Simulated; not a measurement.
# HfC (Fm-3m): optical mode 1 T1u, singlet against strain, fitted and tested on a withheld row

The database entry behind the starting cell differs from later determinations by our own check (about 0.2 % long), so it need not match the best structure at ambient conditions.

System: HfC (Fm-3m), 1 C and 1 Hf in the cell. From the study “HfC (Fm-3m): modes against uniaxial strain along [001]”.

Method: DFT LDA, scalar-relativistic, plane waves, PAW; PAW set soft_1. Settings shared by all rows: cutoff 420 eV. These are harmonic frequencies at zero temperature: anharmonic shifts, linewidths and thermal expansion are left out. Spin-orbit coupling is left out, which can matter for the heavy elements here. The PAW files were made for PBE; the program adapts parts of them to the functional of the run, but their partial waves stay those of PBE, an approximation that was not tested in this session. Only the zone centre was solved, so an instability at another wavevector cannot show here.

Optical modes are counted from below at rest and tracked from member to member by their patterns, and modes that stay within 0.3 cm⁻¹ of each other stand once; labels, where given, are those at rest; the edges not held and the atoms are relaxed in each cell; all runs use 16×16×16 k points and Methfessel-Paxton smearing of 0.2 eV.

Computed values, one withheld:

| strain (%) | optical mode 1 T1u, singlet (cm⁻¹) |
| --- | --- |
| -4 | ? |
| -3 | 563.6 |
| -2 | 527.5 |
| -1 | 493.6 |
| 0 | 462.3 |
| 1 | 432.8 |
| 2 | 404.6 |
| 3 | 377.4 |
| 4 | 351.0 |

Choose a law, fit it, and give the withheld optical mode 1 T1u, singlet (strain = -4 %).

**Law.** A mode that keeps its pattern shifts smoothly with strain, linearly at first; a cubic holds the slope and its change. In symbols, ω = c0 + c1 x + c2 x² + c3 x³, x in %, with optical mode 1 T1u, singlet in cm⁻¹.

**Fit.** Least squares on 8 rows gives c0 = 462.315, c1 = -30.434, c2 = 0.91472 and c3 = -0.066162.

| strain (%) | computed | fit | computed − fit |
| --- | --- | --- | --- |
| -3 | 563.6 | 563.64 | -0.04 |
| -2 | 527.5 | 527.37 | 0.13 |
| -1 | 493.6 | 493.73 | -0.13 |
| 0 | 462.3 | 462.31 | -0.01 |
| 1 | 432.8 | 432.73 | 0.07 |
| 2 | 404.6 | 404.58 | 0.02 |
| 3 | 377.4 | 377.46 | -0.06 |
| 4 | 351.0 | 350.98 | 0.02 |

At zero strain the mode shifts by -30.4 cm⁻¹, or -6.58 %, for each percent of strain.

**Prediction.** At strain = -4 % the law predicts 602.92 cm⁻¹. The computed value is 601.1 cm⁻¹, 1.82 below the prediction (0.3 % of it). The row lies beyond the fitted rows, so this is an extrapolation. The miss is 24 times the rms residual of the fit, 0.07.

Wall times in the study that this comes from, which may hold more runs than are used here (LDA, HfC, 2 atoms, cutoff 420 eV), all on 4 threads of Arm Neoverse V1, shared host:

| run | k-mesh | runs | wall time |
| --- | --- | --- | --- |
| cell relaxation | 8×8×8 | 1 | 2 s |
| cell relaxation | 16×16×16 | 10 | 2.9 to 11 s each |
| DFPT phonons | 16×16×16 | 9 | 15 to 37 s each |

[Hosts, paths, dates, database ids (printed as entryN), source tags and the programs' standing remarks are cut or masked in the printed files.]
